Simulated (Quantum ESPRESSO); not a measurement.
# BP: pressure against volume, fitted and tested on a withheld row

System: BP, 1 B and 1 P in the cell, space group F-43m. From the study “BP (F-43m): the optical phonon under strain”.

Method: DFT LDA, scalar-relativistic, plane waves, JTH PAW pseudopotentials (Quantum ESPRESSO 7.5). Settings shared by all rows: cutoff 50 Ry, 12×12×12 k-mesh, fixed occupations, SCF threshold 1.00e-12 Ry.

Each row is one run; the cell is scaled evenly and the fractional positions agree within 0.0002.

Computed values, one withheld (times on 4 MPI ranks of Intel Xeon 6975P-C (Granite Rapids), shared host):

```
volume (Å³/atom)  pressure (GPa)   time
          10.633           12.19  3.5 s
          10.973               ?  2.7 s
          11.312           -0.03  3.2 s
          11.651           -4.95  3.2 s
          11.991           -9.22  2.7 s
```

**Question.** Fit the rows given and predict the pressure at volume = 10.973 Å³/atom.

**Law.** The bulk modulus is B = −dP/d ln V, and it changes with volume, so the pressure is fitted as a parabola in u = ln(V/11.312). In symbols, P = c0 + c1 u + c2 u², with pressure in GPa.

**Fit.** Least squares on 4 rows gives c0 = -0.023058, c1 = -176.901 and c2 = 329.217.

| volume (Å³/atom) | u | computed | fit | computed − fit |
| --- | --- | --- | --- | --- |
| 10.633 | -0.061902 | 12.19 | 12.189 | 0.001 |
| 11.312 | 0 | -0.03 | -0.023 | -0.007 |
| 11.651 | 0.029528 | -4.95 | -4.960 | 0.010 |
| 11.991 | 0.058292 | -9.22 | -9.216 | -0.004 |

At V = 11.312, where u = 0, the slope gives B = −dP/d ln V = 177 GPa. The fit crosses zero pressure at u = -1.3e-4, V = 11.31 Å³/atom.

**Prediction.** At volume = 10.973 Å³/atom, u = -0.030426, so the law predicts 5.664 GPa. The computed value is 5.64 GPa, 0.024 below the prediction (0.4 % of it). The row lies between fitted rows, so this is an interpolation.

[Host names and launcher messages were left out of these logs when they were recorded.]

[Logs are printed without paths, hosts, clocks, repeated set-up lines and the standing remarks that a program may print on its own settings, such as how far it seeks lower states.]

[Hosts, paths, dates, database ids (printed as entryN), source tags and the programs' standing remarks are cut or masked in the printed files.]
